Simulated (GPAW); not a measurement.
**SiO2 (Stishovite): what the settings do to the optical spectrum**

Aim: to see which settings the spectrum of SiO2 (Stishovite) depends on, and what each costs.

Program: GPAW 26.7.0. Level of theory: DFT, PBE, plane-wave PAW (GPAW data sets), scalar-relativistic, RPA, optical limit. Results are calculated unless marked as measured.

## 1. The structure

The structure is tetragonal, space group P4_2/mnm (No. 136). Conventional cell: a = 4.177 Å, b = 4.177 Å, c = 2.665 Å, α = 90.00°, β = 90.00°, γ = 90.00°. Nearest to Si lie 6 O at 1.76 to 1.81 Å. Nearest to O lie 3 Si at 1.76 to 1.81 Å. Farther neighbours and most contacts between anions are not listed.

## 2. Ground state

First the ground state: is it a metal or has it a gap?

This step: DFT, PBE, plane-wave PAW (GPAW data sets), scalar-relativistic, ground state (GPAW 26.7.0).

Input file gs.py:

```python
from ase import Atoms
from ase.dft.bandgap import bandgap
from gpaw import GPAW, PW, FermiDirac

atoms = Atoms(['Si', 'Si', 'O', 'O', 'O', 'O'],
              cell=[[4.177300000000, 0.000000000000, 0.000000000000],
                    [0.000000000000, 4.177300000000, 0.000000000000],
                    [0.000000000000, 0.000000000000, 2.665200000000]],
              scaled_positions=[[0.500000000000, 0.500000000000, 0.500000000000],
                                [0.000000000000, 0.000000000000, 0.000000000000],
                                [0.805900000000, 0.194100000000, 0.500000000000],
                                [0.694100000000, 0.694100000000, 0.000000000000],
                                [0.194100000000, 0.805900000000, 0.500000000000],
                                [0.305900000000, 0.305900000000, 0.000000000000]],
              pbc=[True, True, True])
atoms.calc = GPAW(mode=PW(500), xc='PBE', kpts={'size': (6, 6, 8), 'gamma': True},
                  occupations=FermiDirac(0.05), maxiter=150, txt='gs.txt')
print('energy (eV)', atoms.get_potential_energy())
print('Fermi level (eV)', atoms.calc.get_fermi_level())
print('valence electrons', atoms.calc.get_number_of_electrons())
print('gap (eV)', bandgap(atoms.calc, output=None)[0])
print('direct gap (eV)', bandgap(atoms.calc, direct=True, output=None)[0])
atoms.calc.write('gs.gpw')
```

Launch:

```sh
> OMP_NUM_THREADS=1 python gs.py
```

Numbers of over 12 decimals in the logs are rounded to 6 here.

What it wrote:

```text
__  _  _
 | _ |_)|_||  |
 |__||  | ||/\| - 26.7.0

Versions:
  Python: 3.12.14
  ASE:    3.29.0
  Numpy:  2.5.5
  Scipy:  1.18.1
  Libxc:  7.0.0

Input parameters:
  mode=PW(ecut=500.0),
  kpts=MonkhorstPack(size=(6, 6, 8), gamma=True),
  maxiter=150,
  occupations=Occupations(name='fermi-dirac', width=0.05, fixmagmom=False),
  xc=XC(name='PBE')

Diagonalizing LCAO Hamiltonian
Converting LCAO to pw mode
    .---------.
[...]
|          8 |         3.386 |     2.000 |
|          9 |         3.635 |     2.000 |
[...]
|         22 |        23.142 |     0.000 |
|         23 |        23.142 |     0.000 |

Gap: 5.637 eV
Transition (v -> c):
  (s=0, k=0, n=15, [0.00, 0.00, 0.00]) -> (s=0, k=0, n=16, [0.00, 0.00, 0.00])
No difference between direct/indirect transitions

--- standard output ---
energy (eV) -45.044772
Fermi level (eV) 9.854997
valence electrons 32.0
gap (eV) 5.636916
direct gap (eV) 5.636916
[key lines of the parts left out:]
Converged in 8 steps
Free energy:     -45.044772
dipole moment: (-8.902891, -8.902891, -20.615979)  # |e|*Ang
```

Elapsed: 33 s, on 1 thread of Arm Neoverse V1, shared host; peak memory 0.2 GiB.

Read-outs, printed or worked out from the files:

```
energy                 : -45.04 eV
Fermi energy           : 9.855 eV
gap on the k-mesh      : 5.637 eV
direct gap on the mesh : 5.637 eV
electrons              : 32
```

There is a gap, 5.64 eV on this mesh (points off the mesh can give less), so no carriers' term is needed.

## 3. Bands for the response

The response needs many more empty bands than the density does.

This step: DFT, PBE, plane-wave PAW (GPAW data sets), scalar-relativistic, bands at fixed density (GPAW 26.7.0).

Input file nscf.py:

```python
from ase.dft.bandgap import bandgap
from gpaw import GPAW, FermiDirac

calc = GPAW('gs.gpw').fixed_density(kpts={'size': (7, 7, 11), 'gamma': True}, nbands=46, convergence={'bands': 40},
                                    occupations=FermiDirac(0.001), txt='nscf.txt')
print('gap (eV)', bandgap(calc, output=None)[0])
print('direct gap (eV)', bandgap(calc, direct=True, output=None)[0])
print('top band over the Fermi level (eV)', min(calc.get_eigenvalues(kpt=k)[39] for k in range(len(calc.get_ibz_k_points()))) - calc.get_fermi_level())
calc.write('full.gpw', mode='all')
```

Launch:

```sh
> OMP_NUM_THREADS=1 python nscf.py
```

What it wrote:

```text
Diagonalizing LCAO Hamiltonian
Converting LCAO to pw mode
convergence criteria:
- Maximum integral of absolute [eigenst]ate change: 4e-08 eV^2 / valence electron
maximum number of iterations: 150

SCF iterations
|iter     |      energy | eigst |  dens |
|iter:   1||             | +3.18 |       |
|iter:   2||             | +1.98 |       |
|iter:   3||             | +0.95 |       |
[...]
|iter:  11||             | -6.46 |       |
|iter:  12||             | -7.24 |       |
|iter:  13||             | -7.84c|       |
SCF steps: 13
  __  _  _
 | _ |_)|_||  |
 |__||  | ||/\| - 26.7.0

Versions:
  Python: 3.12.14
  ASE:    3.29.0
  Numpy:  2.5.5
  Scipy:  1.18.1
  Libxc:  7.0.0

Input parameters:
  mode=PW(ecut=500.0),
  convergence={'bands': 40},
  gpts=array([24, 24, 14]),
  kpts=MonkhorstPack(size=(7, 7, 11), gamma=True),
  maxiter=150,
  nbands=46,
  occupations=Occupations(name='fermi-dirac', width=0.001, fixmagmom=False),
  parallel={},
  xc=XC(name='PBE')

--- standard output ---
gap (eV) 5.636916
direct gap (eV) 5.636916
top band over the Fermi level (eV) 27.003669
```

Run time: 2 min. Hardware: 1 thread; peak memory 0.28 GiB.

## 4. Dielectric function, RPA

Transitions between filled and empty bands, summed over the zone, give the optical response, so mesh, band count and broadening shape it.

The induced potential is part of this response.

This step: DFT, PBE, plane-wave PAW (GPAW data sets), scalar-relativistic, RPA, optical limit (GPAW 26.7.0).

Input file df.py:

```python
from gpaw.response.df import DielectricFunction

df = DielectricFunction('full.gpw', frequencies={'type': 'nonlinear', 'domega0': 0.03, 'omega2': 8},
                        ecut=50,
                        eta=0.15,
                        nbands=40,
                        txt='df.txt')
for direction in ['x', 'z']:
    df.get_dielectric_function(xc='RPA', direction=direction, filename=f'df_{direction}.csv')
```

Launch:

```sh
> OMP_NUM_THREADS=1 python df.py
```

What it wrote:

```text
Using integrator: PointIntegrator
NonLinearFrequencyDescriptor(from 0.000 to 53.489 eV, 474 points)
Nonperiodic BCs:  [False False False]
Using integrator: PointIntegrator
NonLinearFrequencyDescriptor(from 0.000 to 53.489 eV, 474 points)
Nonperiodic BCs:  [False False False]

Calculating chi0 body with:
    Ground state adapter containing:
    Number of spins: 1
    Number of kpoints: 539
    Number of irreducible kpoints: 96
    Number of completely occupied states: 16
    Number of partially occupied states: 16

    Linear response parametrization:
    q_c: [0.0, 0.0, 0.0]
[...]
Calculating chi0 optical extensions with:
    Ground state adapter containing:
    Number of spins: 1
    Number of kpoints: 539
    Number of irreducible kpoints: 96
    Number of completely occupied states: 16
    Number of partially occupied states: 16

    Linear response parametrization:
    Number of frequency points: 474
    Planewave cutoff: 50.0
    Number of bands: 40
    Number of planewaves: 39
    Broadening (eta): 0.15
Integrating chi0 head and wings.

Symmetries of q_c:
    Direct symmetries (Uq -> q): 8
    Indirect symmetries (TUq -> q): 0
In total 8 allowed symmetries.

96 groups of equivalent kpoints. 82.189239% reduction.

Integral kind: spectral function wings
```

The job ended after 19 s (1 thread; peak memory 0.25 GiB).

This step gave:

* electronic dielectric constant ε∞, mean over x, y and z (by symmetry where fewer were run): 3.263

The Im ε has structure finer than the step of the table below, so its rows give means over 0.5 eV, whole bins alone (the curve runs from 0 to 14.0 eV). Peaks (eV: height): E ∥ x 12.18: 4.50; E ∥ z 12.50: 8.38.

Values under the direct gap are tails of Lorentzian lines. Im ε against photon energy; means over each step:

```csv
photon energy (eV),E ∥ x,E ∥ z
0.5,0.00190,0.00193
1.0,0.00385,0.00391
1.5,0.00590,0.00596
2.0,0.00811,0.00815
2.5,0.0106,0.0105
3.0,0.0134,0.0131
3.5,0.0167,0.0161
4.0,0.0207,0.0196
4.5,0.0260,0.0237
5.0,0.0334,0.0287
5.5,0.0456,0.0351
6.0,0.0789,0.0439
6.5,0.214,0.0580
7.0,0.443,0.0801
7.5,0.688,0.171
8.0,0.746,0.360
8.5,0.927,0.667
9.0,1.34,1.08
9.5,2.00,1.50
10.0,2.44,1.85
10.5,2.33,2.65
11.0,2.44,3.03
11.5,2.88,4.92
12.0,3.84,5.95
12.5,4.29,7.85
13.0,4.13,6.83
13.5,3.89,5.60
```

## 5. Scissors of 0.4 eV

The gap is opened by hand; the transitions move up and the static response falls.

df.py, as its differences from that of step 4:

```diff
@@ -6,2 +6,3 @@
                         nbands=40,
+                        eshift=0.4,
                         txt='df.txt')
```

Launch:

```sh
> OMP_NUM_THREADS=1 python df.py
```

What it wrote:

```text
Using integrator: PointIntegrator
NonLinearFrequencyDescriptor(from 0.000 to 53.489 eV, 474 points)
Nonperiodic BCs:  [False False False]
Using integrator: PointIntegrator
NonLinearFrequencyDescriptor(from 0.000 to 53.489 eV, 474 points)
Nonperiodic BCs:  [False False False]

Calculating chi0 body with:
    Ground state adapter containing:
    Number of spins: 1
    Number of kpoints: 539
    Number of irreducible kpoints: 96
    Number of completely occupied states: 16
    Number of partially occupied states: 16

    Linear response parametrization:
    q_c: [0.0, 0.0, 0.0]
[...]
Calculating chi0 optical extensions with:
    Ground state adapter containing:
    Number of spins: 1
    Number of kpoints: 539
    Number of irreducible kpoints: 96
    Number of completely occupied states: 16
    Number of partially occupied states: 16

    Linear response parametrization:
    Number of frequency points: 474
    Planewave cutoff: 50.0
    Number of bands: 40
    Number of planewaves: 39
    Broadening (eta): 0.15
Integrating chi0 head and wings.

Symmetries of q_c:
    Direct symmetries (Uq -> q): 8
    Indirect symmetries (TUq -> q): 0
In total 8 allowed symmetries.

96 groups of equivalent kpoints. 82.189239% reduction.

Integral kind: spectral function wings
```

Elapsed: 19 s, on 1 thread; peak memory 0.25 GiB.

Read-outs, printed or worked out from the files:

```
electronic dielectric constant ε∞, mean over x, y and z (by symmetry where fewer were run) : 3.201
main peak of Im epsilon, first axis                                                        : 12.62 eV
```

The Im ε, E ∥ x has structure finer than the step of the table below, so its rows give means over 0.5 eV, whole bins alone (the curve runs from 0 to 14.0 eV). Peaks (eV: height): base run 12.18: 4.50; scissors of 0.4 eV 12.59: 4.50.

The runs together, line E ∥ x. Im ε, E ∥ x against photon energy; means over each step:

```csv
photon energy (eV),base run,scissors of 0.4 eV
0.5,0.00190,0.00172
1.0,0.00385,0.00347
1.5,0.00590,0.00531
2.0,0.00811,0.00728
2.5,0.0106,0.00944
3.0,0.0134,0.0119
3.5,0.0167,0.0147
4.0,0.0207,0.0180
4.5,0.0260,0.0222
5.0,0.0334,0.0278
5.5,0.0456,0.0357
6.0,0.0789,0.0498
6.5,0.214,0.0946
7.0,0.443,0.258
7.5,0.688,0.502
8.0,0.746,0.704
8.5,0.927,0.768
9.0,1.34,0.977
9.5,2.00,1.48
10.0,2.44,2.12
10.5,2.33,2.41
11.0,2.44,2.35
11.5,2.88,2.46
12.0,3.84,3.01
12.5,4.29,4.10
13.0,4.13,4.25
13.5,3.89,4.08
```

ε∞ goes from 3.26 to 3.20, at about the same cost with the bands' step included (this step alone took 19 s, against 19 s).

## 6. Scissors of 0.8 eV

df.py, as its differences from that of step 5:

```diff
@@ -6,3 +6,3 @@
                         nbands=40,
-                        eshift=0.4,
+                        eshift=0.8,
                         txt='df.txt')
```

Launch:

```sh
> OMP_NUM_THREADS=1 python df.py
```

What it wrote:

```text
Using integrator: PointIntegrator
NonLinearFrequencyDescriptor(from 0.000 to 53.489 eV, 474 points)
Nonperiodic BCs:  [False False False]
Using integrator: PointIntegrator
NonLinearFrequencyDescriptor(from 0.000 to 53.489 eV, 474 points)
Nonperiodic BCs:  [False False False]

Calculating chi0 body with:
    Ground state adapter containing:
    Number of spins: 1
    Number of kpoints: 539
    Number of irreducible kpoints: 96
    Number of completely occupied states: 16
    Number of partially occupied states: 16

    Linear response parametrization:
    q_c: [0.0, 0.0, 0.0]
[...]
Calculating chi0 optical extensions with:
    Ground state adapter containing:
    Number of spins: 1
    Number of kpoints: 539
    Number of irreducible kpoints: 96
    Number of completely occupied states: 16
    Number of partially occupied states: 16

    Linear response parametrization:
    Number of frequency points: 474
    Planewave cutoff: 50.0
    Number of bands: 40
    Number of planewaves: 39
    Broadening (eta): 0.15
Integrating chi0 head and wings.

Symmetries of q_c:
    Direct symmetries (Uq -> q): 8
    Indirect symmetries (TUq -> q): 0
In total 8 allowed symmetries.

96 groups of equivalent kpoints. 82.189239% reduction.

Integral kind: spectral function wings
```

Run time: 19 s. Hardware: 1 thread; peak memory 0.25 GiB.

This step gave:

* electronic dielectric constant ε∞, mean over x, y and z (by symmetry where fewer were run): 3.143

The Im ε, E ∥ x has structure finer than the step of the table below, so its rows give means over 0.5 eV, whole bins alone (the curve runs from 0 to 14.0 eV). Peaks (eV: height): base run 12.18: 4.50; scissors of 0.8 eV 13.00: 4.52.

The runs together, line E ∥ x. Table of Im ε, E ∥ x by photon energy; means over each step:

| photon energy (eV) | base run | scissors of 0.8 eV |
| --- | --- | --- |
| 0.5 | 0.00190 | 0.00156 |
| 1.0 | 0.00385 | 0.00315 |
| 1.5 | 0.00590 | 0.00480 |
| 2.0 | 0.00811 | 0.00657 |
| 2.5 | 0.0106 | 0.00848 |
| 3.0 | 0.0134 | 0.0106 |
| 3.5 | 0.0167 | 0.0130 |
| 4.0 | 0.0207 | 0.0159 |
| 4.5 | 0.0260 | 0.0193 |
| 5.0 | 0.0334 | 0.0237 |
| 5.5 | 0.0456 | 0.0296 |
| 6.0 | 0.0789 | 0.0383 |
| 6.5 | 0.214 | 0.0548 |
| 7.0 | 0.443 | 0.119 |
| 7.5 | 0.688 | 0.307 |
| 8.0 | 0.746 | 0.546 |
| 8.5 | 0.927 | 0.711 |
| 9.0 | 1.34 | 0.811 |
| 9.5 | 2.00 | 1.03 |
| 10.0 | 2.44 | 1.64 |
| 10.5 | 2.33 | 2.23 |
| 11.0 | 2.44 | 2.37 |
| 11.5 | 2.88 | 2.38 |
| 12.0 | 3.84 | 2.52 |
| 12.5 | 4.29 | 3.16 |
| 13.0 | 4.13 | 4.28 |
| 13.5 | 3.89 | 4.21 |

ε∞ goes from 3.26 to 3.14, at about the same cost with the bands' step included (this step alone took 19 s, against 19 s).

## 7. Scissors of 1.2 eV

A scissors shift moves all empty bands up rigidly, as a cheap stand-in for the quasiparticle correction.

df.py, as its differences from that of step 6:

```diff
@@ -6,3 +6,3 @@
                         nbands=40,
-                        eshift=0.8,
+                        eshift=1.2,
                         txt='df.txt')
```

Launch:

```sh
> OMP_NUM_THREADS=1 python df.py
```

What it wrote:

```text
Using integrator: PointIntegrator
NonLinearFrequencyDescriptor(from 0.000 to 53.489 eV, 474 points)
Nonperiodic BCs:  [False False False]
Using integrator: PointIntegrator
NonLinearFrequencyDescriptor(from 0.000 to 53.489 eV, 474 points)
Nonperiodic BCs:  [False False False]

Calculating chi0 body with:
    Ground state adapter containing:
    Number of spins: 1
    Number of kpoints: 539
    Number of irreducible kpoints: 96
    Number of completely occupied states: 16
    Number of partially occupied states: 16

    Linear response parametrization:
    q_c: [0.0, 0.0, 0.0]
[...]
Calculating chi0 optical extensions with:
    Ground state adapter containing:
    Number of spins: 1
    Number of kpoints: 539
    Number of irreducible kpoints: 96
    Number of completely occupied states: 16
    Number of partially occupied states: 16

    Linear response parametrization:
    Number of frequency points: 474
    Planewave cutoff: 50.0
    Number of bands: 40
    Number of planewaves: 39
    Broadening (eta): 0.15
Integrating chi0 head and wings.

Symmetries of q_c:
    Direct symmetries (Uq -> q): 8
    Indirect symmetries (TUq -> q): 0
In total 8 allowed symmetries.

96 groups of equivalent kpoints. 82.189239% reduction.

Integral kind: spectral function wings
```

Run time: 19 s. Hardware: 1 thread; peak memory 0.25 GiB.

Numbers from this step:

```
electronic dielectric constant ε∞, mean over x, y and z (by symmetry where fewer were run) : 3.088
```

The Im ε, E ∥ x has structure finer than the step of the table below, so its rows give means over 0.5 eV, whole bins alone (the curve runs from 0 to 14.0 eV). Peaks (eV: height): base run 12.18: 4.50; scissors of 1.2 eV 13.43: 4.52.

The runs together, line E ∥ x. Table of Im ε, E ∥ x by photon energy; means over each step:

```csv
photon energy (eV),base run,scissors of 1.2 eV
0.5,0.00190,0.00142
1.0,0.00385,0.00286
1.5,0.00590,0.00436
2.0,0.00811,0.00595
2.5,0.0106,0.00767
3.0,0.0134,0.00956
3.5,0.0167,0.0117
4.0,0.0207,0.0141
4.5,0.0260,0.0170
5.0,0.0334,0.0206
5.5,0.0456,0.0252
6.0,0.0789,0.0314
6.5,0.214,0.0410
7.0,0.443,0.0613
7.5,0.688,0.151
8.0,0.746,0.349
8.5,0.927,0.586
9.0,1.34,0.728
9.5,2.00,0.849
10.0,2.44,1.10
10.5,2.33,1.77
11.0,2.44,2.33
11.5,2.88,2.33
12.0,3.84,2.40
12.5,4.29,2.62
13.0,4.13,3.34
13.5,3.89,4.36
```

ε∞ goes from 3.26 to 3.09, at about the same cost with the bands' step included (this step alone took 19 s, against 19 s).

[end of part 1 of 2]

[Machine, clock and banner lines and Python warnings are left out of the logs.]

[Logs are printed without paths, hosts, clocks, repeated set-up lines and the standing remarks that a program may print on its own settings, such as how far it seeks lower states.]

[Hosts, paths, dates, database ids (printed as entryN), source tags and the programs' standing remarks are cut or masked in the printed files.]
